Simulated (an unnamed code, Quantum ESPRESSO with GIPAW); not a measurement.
# 19F and 39K NMR of KAsF6, calculated

The task is to compute the NMR parameters of KAsF6 site by site.

Program: Quantum ESPRESSO with GIPAW 8.0dev (patched build). Level of theory: DFT, PBE, plane-wave PAW (pslibrary 1.0.0 recipes), scalar-relativistic, GIPAW; a patched development version of the program. Results are calculated unless marked as measured.

## 1. Set-up

The structure is trigonal, space group R-3m (No. 166). The conventional cell has a = 7.352 Å, b = 7.352 Å, c = 7.235 Å, α = 90.00°, β = 90.00°, γ = 120.00°. Nearest to As lie 6 F at 1.76 Å. Nearest to K lie 12 F at 2.82 to 2.95 Å. F has 1 As at 1.76 Å and 2 K at 2.82 to 2.95 Å nearest. Farther neighbours and most contacts between anions are not listed.

Coordinates:

```cif
data_structure
_symmetry_space_group_name_H-M 'R-3m:H'
_symmetry_Int_Tables_number 166
_cell_length_a 7.3520
_cell_length_b 7.3520
_cell_length_c 7.2350
_cell_angle_alpha 90.000
_cell_angle_beta 90.000
_cell_angle_gamma 120.000
_cell_volume 338.67
loop_
_atom_site_label
_atom_site_type_symbol
_atom_site_symmetry_multiplicity
_atom_site_Wyckoff_symbol
_atom_site_fract_x
_atom_site_fract_y
_atom_site_fract_z
_atom_site_occupancy
As1 As 3 a 0.00000 0.00000 0.00000 1
K1 K 3 b 0.00000 0.00000 0.50000 1
F1 F 18 h 0.22131 0.77869 0.52361 1
```

The cell is an entry of the Crystallography Open Database; it need not be the form that is stable at ambient conditions.

This structure had its atoms relaxed beforehand (DFT, PBE, plane-wave PAW, default files (PAW set soft_2), scalar-relativistic, the unnamed code), starting from the database entry, since shieldings follow bond lengths closely.

## 2. Self-consistent run

First the ground state. The response equations take the occupied wavefunctions as exact, so conv_thr is set much tighter than for an energy. No empty states are asked for: the response is solved without them. The mesh has a spacing of 0.44 Å⁻¹ at most. The PAW files were made with ld1.x from the pslibrary 1.0.0 recipes, with GIPAW reconstruction switched on.

Input file scf.in:

```
&control
  calculation = 'scf'
  prefix = 'x'
  outdir = './tmp/'
  pseudo_dir = './'
/
&system
  ibrav = 0
  nat = 8
  ntyp = 3
  ecutwfc = 55
  ecutrho = 330
  nbnd = 28
/
&electrons
  conv_thr = 1.0d-10
  mixing_beta = 0.7
  electron_maxstep = 100
/
ATOMIC_SPECIES
  As 74.922 As.pbe-n-kjpaw_psl.1.0.0-gipaw.UPF
  K 39.098 K.pbe-spn-kjpaw_psl.1.0.0-gipaw.UPF
  F 18.998 F.pbe-n-kjpaw_psl.1.0.0-gipaw.UPF
CELL_PARAMETERS angstrom
  3.67600000 2.12233959 2.41166667
  -3.67600000 2.12233959 2.41166667
  0.00000000 -4.24467918 2.41166667
ATOMIC_POSITIONS crystal
  As -0.00000000 -0.00000000 -0.00000000
  K 0.50000000 0.50000000 0.50000000
  F 0.74491895 0.08099086 0.74491895
  F 0.74491895 0.74491895 0.08099086
  F 0.08099086 0.74491895 0.74491895
  F 0.25508105 0.91900914 0.25508105
  F 0.91900914 0.25508105 0.25508105
  F 0.25508105 0.25508105 0.91900914
K_POINTS automatic
  3 3 3 0 0 0
```

On the command line:

```bash
> mpirun -np 4 pw.x -nk 4 -in scf.in > scf.out
```

What it wrote:

```text
using ibrav=0 with symmetry is DISCOURAGED, use correct ibrav instead

     bravais-lattice index     =            0
     lattice parameter (alat)  =       9.2255  a.u.
     unit-cell volume          =     761.8255 (a.u.)^3
     number of atoms/cell      =            8
     number of atomic types    =            3
     number of electrons       =        56.00
     number of Kohn-Sham states=           28
     kinetic-energy cutoff     =      55.0000  Ry
     charge density cutoff     =     330.0000  Ry
     scf convergence threshold =      1.0E-10
     mixing beta               =       0.7000
     number of iterations used =            8  plain     mixing
     Exchange-correlation= SLA-PW-PBX-PBC
                           (   1   4   3   4   0   0   0)
[...]
As                5.00    74.92200     As( 1.00)
     K                 9.00    39.09800     K ( 1.00)
     F                 7.00    18.99800     F ( 1.00)

     12 Sym. Ops., with inversion, found
[...]
number of k points=     6
[...]
Dense  grid:    77175 G-vectors     FFT dimensions: (  54,  54,  54)

     Smooth grid:    41997 G-vectors     FFT dimensions: (  45,  45,  45)

     Check: negative core charge=   -0.000002

     Initial potential from superposition of free atoms

     starting charge      55.9809, renormalised to      56.0000
     Starting wfcs are   36 randomized atomic wfcs

     Self-consistent Calculation

     iteration #  1     ecut=    55.00 Ry     beta= 0.70
     Davidson diagonalization with overlap
     ethr =  1.00E-02,  avg # of iterations =  2.0

     total energy              =    -645.08603534 Ry
     estimated scf accuracy    <       1.08489298 Ry

     iteration #  2     ecut=    55.00 Ry     beta= 0.70
     Davidson diagonalization with overlap
     ethr =  1.94E-03,  avg # of iterations =  3.0

     total energy              =    -645.44160871 Ry
     estimated scf accuracy    <       0.89707080 Ry

     iteration #  3     ecut=    55.00 Ry     beta= 0.70
     Davidson diagonalization with overlap
     ethr =  1.60E-03,  avg # of iterations =  2.2

     total energy              =    -645.58638013 Ry
     estimated scf accuracy    <       0.01468017 Ry

[...]
total energy              =    -645.59954426 Ry
[...]
iteration # 12     ecut=    55.00 Ry     beta= 0.70
     Davidson diagonalization with overlap
     ethr =  4.44E-12,  avg # of iterations =  3.0

     total energy              =    -645.59954426 Ry
     estimated scf accuracy    <          4.1E-10 Ry

     iteration # 13     ecut=    55.00 Ry     beta= 0.70
     Davidson diagonalization with overlap
     ethr =  7.31E-13,  avg # of iterations =  3.0

     End of self-consistent calculation
     [one-electron energies left out]

!    total energy              =    -645.59954426 Ry
     total all-electron energy =     -6925.281951 Ry
     estimated scf accuracy    <          1.5E-12 Ry

     The total energy is the sum of the following terms:
     one-electron contribution =    -176.11099209 Ry
     hartree contribution      =     119.92528323 Ry
     xc contribution           =     -80.49470876 Ry
     ewald contribution        =    -230.45258706 Ry
     one-center paw contrib.   =    -278.46653957 Ry

     convergence has been achieved in  13 iterations
[...]
JOB DONE.
```

It converged in 13 cycles to an estimated accuracy of 2e-12 Ry, on 6 irreducible k-points.

## 3. Shieldings

A uniform field breaks periodicity, so gipaw.x applies it as a wave of small q and takes the limit. It solves for the first-order states, builds the induced current and gets the field at each nucleus by Biot–Savart; the PAW spheres add what the smooth waves miss near the nuclei. pawproj makes the reconstruction use the PAW data sets' own projectors.

Input file nmr.in:

```
&inputgipaw
  job = 'nmr'
  prefix = 'x'
  tmp_dir = './tmp/'
  restart_mode = 'from_scratch'
  verbosity = 'low'
  q_gipaw = 0.01
  spline_ps = .true.
  conv_threshold = 1.0d-14
  use_nmr_macroscopic_shape = .true.
  pawproj(1) = .true.
  pawproj(2) = .true.
  pawproj(3) = .true.
/
```

On the command line:

```bash
> mpirun -np 4 gipaw.x -nk 2 -in nmr.in > nmr.out
```

What it wrote:

```text
[banner, memory and clock lines left out]
[a note of our patched build left out]

     Parallelizing q-star over 1 images

     IMPORTANT: XC functional enforced from input :
     Exchange-correlation= PBE
                           (   1   4   3   4   0   0   0)
     Any further DFT definition will be discarded
     Please, verify this is what you really want

     Check: negative core charge=   -0.000002
[...]
projs nearly linearly dependent: l=0  n1,n2= 1, 2  s=  0.99569307
[...]
projs nearly linearly dependent: l=0  n1,n2= 1, 2  s=  0.99585241
[...]
WARNING: some symmetry operations do not permute x, y and z, so the susceptibility and the shape term are
     wrong: all shieldings move alike (in wurtzite BN nosym gave 13 and 6 ppm more at 3 and 6 points an axis).
     Run pw.x with nosym, and raise the mesh until the susceptibility stays

     alpha_pv=     50.6670 eV

     spline_ps is .false., expect some extrapolation errors

     q-space interpolation up to    66.00 Rydberg

     GIPAW job: nmr
     NMR macroscopic correction: yes
             0.6667          0.0000          0.0000
             0.0000          0.6667          0.0000
             0.0000          0.0000          0.6667
[...]
Computing the magnetic susceptibility     isolve=0    ethr=  0.1000E-13
     Starting from scratch
     k-point #    1 of     3      pool #  1
[...]
End of magnetic susceptibility calculation

     f-sum rule (1st term):
           -49.0023          0.0000          0.0000
             0.0000        -49.0023         -0.0000
             0.0000         -0.0000        -49.0231

     f-sum rule (2nd term):
            -2.3852          0.0000          0.0000
            -0.0000         -2.3852          0.0000
             0.0000         -0.0000         -2.3634

     f-sum rule (should be   -51.3656):
           -51.3875          0.0000          0.0000
             0.0000        -51.3875         -0.0000
             0.0000         -0.0000        -51.3865

[... susceptibilities left out ...]
     Contributions to the NMR chemical shifts: -------------------------------

     Macroscopic shape contribution in ppm:                    7.73
             7.7621         -0.0000         -0.0000
            -0.0000          7.7621          0.0000
            -0.0000         -0.0000          7.6806

     Core contribution in ppm:

     Atom  1  As  pos: (  0.000000  0.000000 -0.000000)  core sigma:        2879.64
     Atom  2  K   pos: (  0.000000  0.000000  0.740995)  core sigma:        1193.41
     Atom  3  F   pos: (  0.499923 -0.288631  0.775984)  core sigma:         306.42
     Atom  4  F   pos: (  0.000000  0.577261  0.775984)  core sigma:         306.42
     Atom  5  F   pos: ( -0.499923 -0.288631  0.775984)  core sigma:         306.42
     Atom  6  F   pos: ( -0.499923  0.288631  0.706006)  core sigma:         306.42
     Atom  7  F   pos: (  0.499923  0.288631  0.706006)  core sigma:         306.42
     Atom  8  F   pos: (  0.000000 -0.577261  0.706006)  core sigma:         306.42

     Bare contribution in ppm:

     Atom  1  As  pos: (  0.000000  0.000000 -0.000000)  bare sigma:         -16.86
[...]
Atom  2  K   pos: (  0.000000  0.000000  0.740995)  bare sigma:         127.27
[...]
Atom  3  F   pos: (  0.499923 -0.288631  0.775984)  bare sigma:          61.41
[...]
Atom  4  F   pos: (  0.000000  0.577261  0.775984)  bare sigma:          61.41
[...]
Atom  5  F   pos: ( -0.499923 -0.288631  0.775984)  bare sigma:          61.41
[...]
Atom  6  F   pos: ( -0.499923  0.288631  0.706006)  bare sigma:          61.41
[...]
Atom  7  F   pos: (  0.499923  0.288631  0.706006)  bare sigma:          61.41
[...]
Atom  8  F   pos: (  0.000000 -0.577261  0.706006)  bare sigma:          61.41
[...]
Diamagnetic contribution in ppm:

     Atom  1  As  pos: (  0.000000  0.000000 -0.000000)  dia sigma:          -3.91
[...]
Atom  2  K   pos: (  0.000000  0.000000  0.740995)  dia sigma:          -4.05
[...]
Atom  3  F   pos: (  0.499923 -0.288631  0.775984)  dia sigma:          42.71
[...]
Atom  4  F   pos: (  0.000000  0.577261  0.775984)  dia sigma:          42.71
[...]
Atom  5  F   pos: ( -0.499923 -0.288631  0.775984)  dia sigma:          42.71
[...]
Atom  6  F   pos: ( -0.499923  0.288631  0.706006)  dia sigma:          42.71
[...]
Atom  7  F   pos: (  0.499923  0.288631  0.706006)  dia sigma:          42.71
[...]
Atom  8  F   pos: (  0.000000 -0.577261  0.706006)  dia sigma:          42.71
[...]
Paramagnetic contribution in ppm:

     Atom  1  As  pos: (  0.000000  0.000000 -0.000000)  para sigma:       -1420.38
[...]
Atom  2  K   pos: (  0.000000  0.000000  0.740995)  para sigma:        -179.91
[...]
Atom  3  F   pos: (  0.499923 -0.288631  0.775984)  para sigma:          67.92
[...]
Atom  4  F   pos: (  0.000000  0.577261  0.775984)  para sigma:          67.92
[...]
Atom  5  F   pos: ( -0.499923 -0.288631  0.775984)  para sigma:          67.92
[...]
Atom  6  F   pos: ( -0.499923  0.288631  0.706006)  para sigma:          67.92
[...]
Atom  7  F   pos: (  0.499923  0.288631  0.706006)  para sigma:          67.92
[...]
Atom  8  F   pos: (  0.000000 -0.577261  0.706006)  para sigma:          67.92
[...]
Paramagnetic US occ-occ contribution in ppm:

     Atom  1  As  pos: (  0.000000  0.000000 -0.000000)  para_oo sigma:          -6.88
[...]
Atom  2  K   pos: (  0.000000  0.000000  0.740995)  para_oo sigma:          -0.77
[...]
Atom  3  F   pos: (  0.499923 -0.288631  0.775984)  para_oo sigma:          -2.11
[...]
Atom  4  F   pos: (  0.000000  0.577261  0.775984)  para_oo sigma:          -2.11
[...]
Atom  5  F   pos: ( -0.499923 -0.288631  0.775984)  para_oo sigma:          -2.11
[...]
Atom  6  F   pos: ( -0.499923  0.288631  0.706006)  para_oo sigma:          -2.11
[...]
Atom  7  F   pos: (  0.499923  0.288631  0.706006)  para_oo sigma:          -2.11
[...]
Atom  8  F   pos: (  0.000000 -0.577261  0.706006)  para_oo sigma:          -2.11
[...]
Paramagnetic US L_R Q_R contribution in ppm:

     Atom  1  As  pos: (  0.000000  0.000000 -0.000000)  para_lq sigma:         100.24
[...]
Atom  2  K   pos: (  0.000000  0.000000  0.740995)  para_lq sigma:         107.62
[...]
Atom  3  F   pos: (  0.499923 -0.288631  0.775984)  para_lq sigma:        -341.91
[...]
Atom  4  F   pos: (  0.000000  0.577261  0.775984)  para_lq sigma:        -341.91
[...]
Atom  5  F   pos: ( -0.499923 -0.288631  0.775984)  para_lq sigma:        -341.91
[...]
Atom  6  F   pos: ( -0.499923  0.288631  0.706006)  para_lq sigma:        -341.91
[...]
Atom  7  F   pos: (  0.499923  0.288631  0.706006)  para_lq sigma:        -341.91
[...]
Atom  8  F   pos: (  0.000000 -0.577261  0.706006)  para_lq sigma:        -341.91
[...]
Total NMR chemical shifts in ppm: ---------------------------------------
     (adopting the Simpson convention for anisotropy and asymmetry)-----------

     Atom  1  As  pos: (  0.000000  0.000000 -0.000000)  Total sigma:        1539.59
          1540.4434         -0.0000         -0.0000
            -0.0000       1540.4434         -0.0000
            -0.0000         -0.0000       1537.8950

     As      1    anisotropy:     -2.55    eta:    0.0000
[...]
Atom  2  K   pos: (  0.000000  0.000000  0.740995)  Total sigma:        1251.29
          1249.1991         -0.0000          0.0000
             0.0000       1249.1991         -0.0000
             0.0000         -0.0000       1255.4704

     K       2    anisotropy:      6.27    eta:    0.0000
[...]
Atom  3  F   pos: (  0.499923 -0.288631  0.775984)  Total sigma:         142.17
           194.5792        -93.6093        132.1131
           -93.6093         86.4885        -76.2756
           132.2768        -76.3701        145.4401

     F       3    anisotropy:    323.99    eta:    0.0160
[...]
Atom  4  F   pos: (  0.000000  0.577261  0.775984)  Total sigma:         142.17
[... its tensor is left out ...]
     Atom  5  F   pos: ( -0.499923 -0.288631  0.775984)  Total sigma:         142.17
[... its tensor is left out ...]
     Atom  6  F   pos: ( -0.499923  0.288631  0.706006)  Total sigma:         142.17
[... its tensor is left out ...]
     Atom  7  F   pos: (  0.499923  0.288631  0.706006)  Total sigma:         142.17
[... its tensor is left out ...]
     Atom  8  F   pos: (  0.000000 -0.577261  0.706006)  Total sigma:         142.17
[... its tensor is left out ...]
```

The f-sum rule is met to 0.022 of 51.4 (0.04 %). Converged shieldings require that this miss be small, but a small miss does not prove them. gipaw.x warns that with these symmetry operations the susceptibility and the shape term are unreliable; the other terms are not touched.

From the symmetric part of each tensor, with principal values σ11 ≤ σ22 ≤ σ33: σ_iso is their mean, the span is σ33 − σ11 and the skew 3(σ_iso − σ22)/span. (gipaw.x prints an anisotropy in another convention.)

| site | atom no. | atoms in cell | σ_iso (ppm) | span (ppm) | skew |
| --- | --- | --- | --- | --- | --- |
| As | 1 | 1 | 1532 | 2 | -1.00 |
| K | 2 | 1 | 1243.6 | 6.4 | 1.00 |
| F | 3 | 6 | 134.4 | 325.7 | 0.98 |

The printed totals hold a macroscopic shape term of 7.7 ppm, which is taken off the shieldings here and below (some reference lines add a sphere's term back, as they say). It is the term of a spherical sample, from the valence susceptibility, a rough estimate, since the susceptibility converges slowly and lacks part of the PAW terms, above all in hexagonal and trigonal cells. Differences within the crystal don't depend on it, but shieldings of different compounds can't be compared to better than a few ppm without it.

An axis of order three or more runs through As and K, so two principal values coincide and the skew is ±1. In this run the largest span is that of F (site symmetry m), with principal values 24.7, 28.2 and 350.4 ppm. On F the most shielded direction lies along its short bond to As: a field along the bond can't mix the bonding orbital with those across it, so the paramagnetic term is smallest there.

How the isotropic values are made up (ppm). The core part is that of the free atom's core; bare is the current of the smooth valence states; the last two are what the PAW spheres add to the diamagnetic and the paramagnetic current:

| site | core | bare | reconstruction, dia | reconstruction, para |
| --- | --- | --- | --- | --- |
| As | 2879.6 | -16.9 | -3.9 | -1327.0 |
| K | 1193.4 | 127.3 | -4.1 | -73.1 |
| F | 306.4 | 61.4 | 42.7 | -276.1 |

## 4. Field gradients

39K and 75As have a quadrupole moment, which couples to the field gradient and broadens the lines. The gradient is a property of the ground-state density and needs no response; it is taken from a second code that counts the whole PAW charge. C_Q = eQV_zz/h, with Q = 0.0603 barn for 39K, 0.311 barn for 75As.

This step: DFT, PBE, plane-wave PAW, default files (PAW set soft_2), scalar-relativistic, field gradients (unnamed code), on the same atoms.

Input file input.yaml:

```yaml
crystal:
  lattice:
    - [3.676, 2.1223395895, 2.4116666667]
    - [-3.676, 2.1223395895, 2.4116666667]
    - [0.0, -4.2446791791, 2.4116666667]
  atoms:
    - { symbol: As, position: [0.0, 0.0, 0.0] }
    - { symbol: K, position: [0.5, 0.5, 0.5] }
    - { symbol: F, position: [0.7449189542, 0.0809908608, 0.7449189542] }
    - { symbol: F, position: [0.7449189542, 0.7449189542, 0.0809908608] }
    - { symbol: F, position: [0.0809908608, 0.7449189542, 0.7449189542] }
    - { symbol: F, position: [0.2550810458, 0.9190091392, 0.2550810458] }
    - { symbol: F, position: [0.9190091392, 0.2550810458, 0.2550810458] }
    - { symbol: F, position: [0.2550810458, 0.2550810458, 0.9190091392] }
kpoints:
  mp_grid: { grid: [4, 4, 4] }
scf:
  occupations: { method: fixed }
hamiltonian:
  xc: pbe
output:
  forces: false
  stress: false
  efg: { quadrupole_moments_barn: { As: 0.311, K: 0.0603 } }
```

On the command line:

```bash
> dft run input.yaml --threads 4 --pin off --max-ram 8192MiB --backend cpu --events-out ev --progress --plain --runs-dir out
```

What it wrote:

```text
[... set-up, SCF cycles and energies left out ...]
--- PAW observables at the nuclei: V_zz in 10²¹ V/m², potentials from the cell's mean, atoms counted from 1 ---
  atom   1  As V_zz =    -0.389754   η = 0.0000   by run symmetry: allowed   C_q = -2.9309 MHz
  atom   2  K  V_zz =    +0.626801   η = 0.0000   by run symmetry: allowed   C_q = +0.9139 MHz
  atom   3  F  V_zz =   +19.946415   η = 0.0928   by run symmetry: allowed
  atom   4  F  V_zz =   +19.946415   η = 0.0928   by run symmetry: allowed
  atom   5  F  V_zz =   +19.946415   η = 0.0928   by run symmetry: allowed
  atom   6  F  V_zz =   +19.946415   η = 0.0928   by run symmetry: allowed
  atom   7  F  V_zz =   +19.946415   η = 0.0928   by run symmetry: allowed
  atom   8  F  V_zz =   +19.946415   η = 0.0928   by run symmetry: allowed
[the lines on potentials at the nuclei are left out]
```

Elapsed: 5.3 s, on 4 threads; peak memory 0.52 GiB.

gipaw.x (job efg) gives them too; on PAW files it lacks the augmentation charge of neighbouring atoms. V_zz in 10²¹ V/m²:

| site | unnamed code | gipaw.x | η_Q, first | η_Q, second |
| --- | --- | --- | --- | --- |
| As | -0.390 | -0.411 | 0.00 | 0.00 |
| K | 0.627 | 0.653 | 0.00 | 0.00 |
| F | 19.946 | 20.864 | 0.09 | 0.07 |

Gradients over 0.05 agree within 6 %.

Among nuclei of half-integer spin the second-order effect is largest for 39K on K (spin 3/2, C_Q 0.91 MHz): at 9.4 T it moves the centre of gravity of the MAS line by -60 ppm from δ_iso, and by a quarter of that at twice the field, by δ_Q = −(3/40)(C_Q/ν0)²(1 + η²/3)[I(I+1) − 3/4]/[I²(2I−1)²] × 10⁶ ppm with ν0 = 18.7 MHz.

[end of part 1 of 2]

[Banner, clock, file and message-heading lines were taken out of the pw.x and gipaw.x logs.]

[Logs are printed without paths, hosts, clocks, repeated set-up lines and the standing remarks that a program may print on its own settings, such as how far it seeks lower states.]

[Hosts, paths, dates, database ids (printed as entryN), source tags and the programs' standing remarks are cut or masked in the printed files.]

[Where no reference line passes its bar on scatter, no shift is given, so a measured shift of this compound may stand uncompared.]
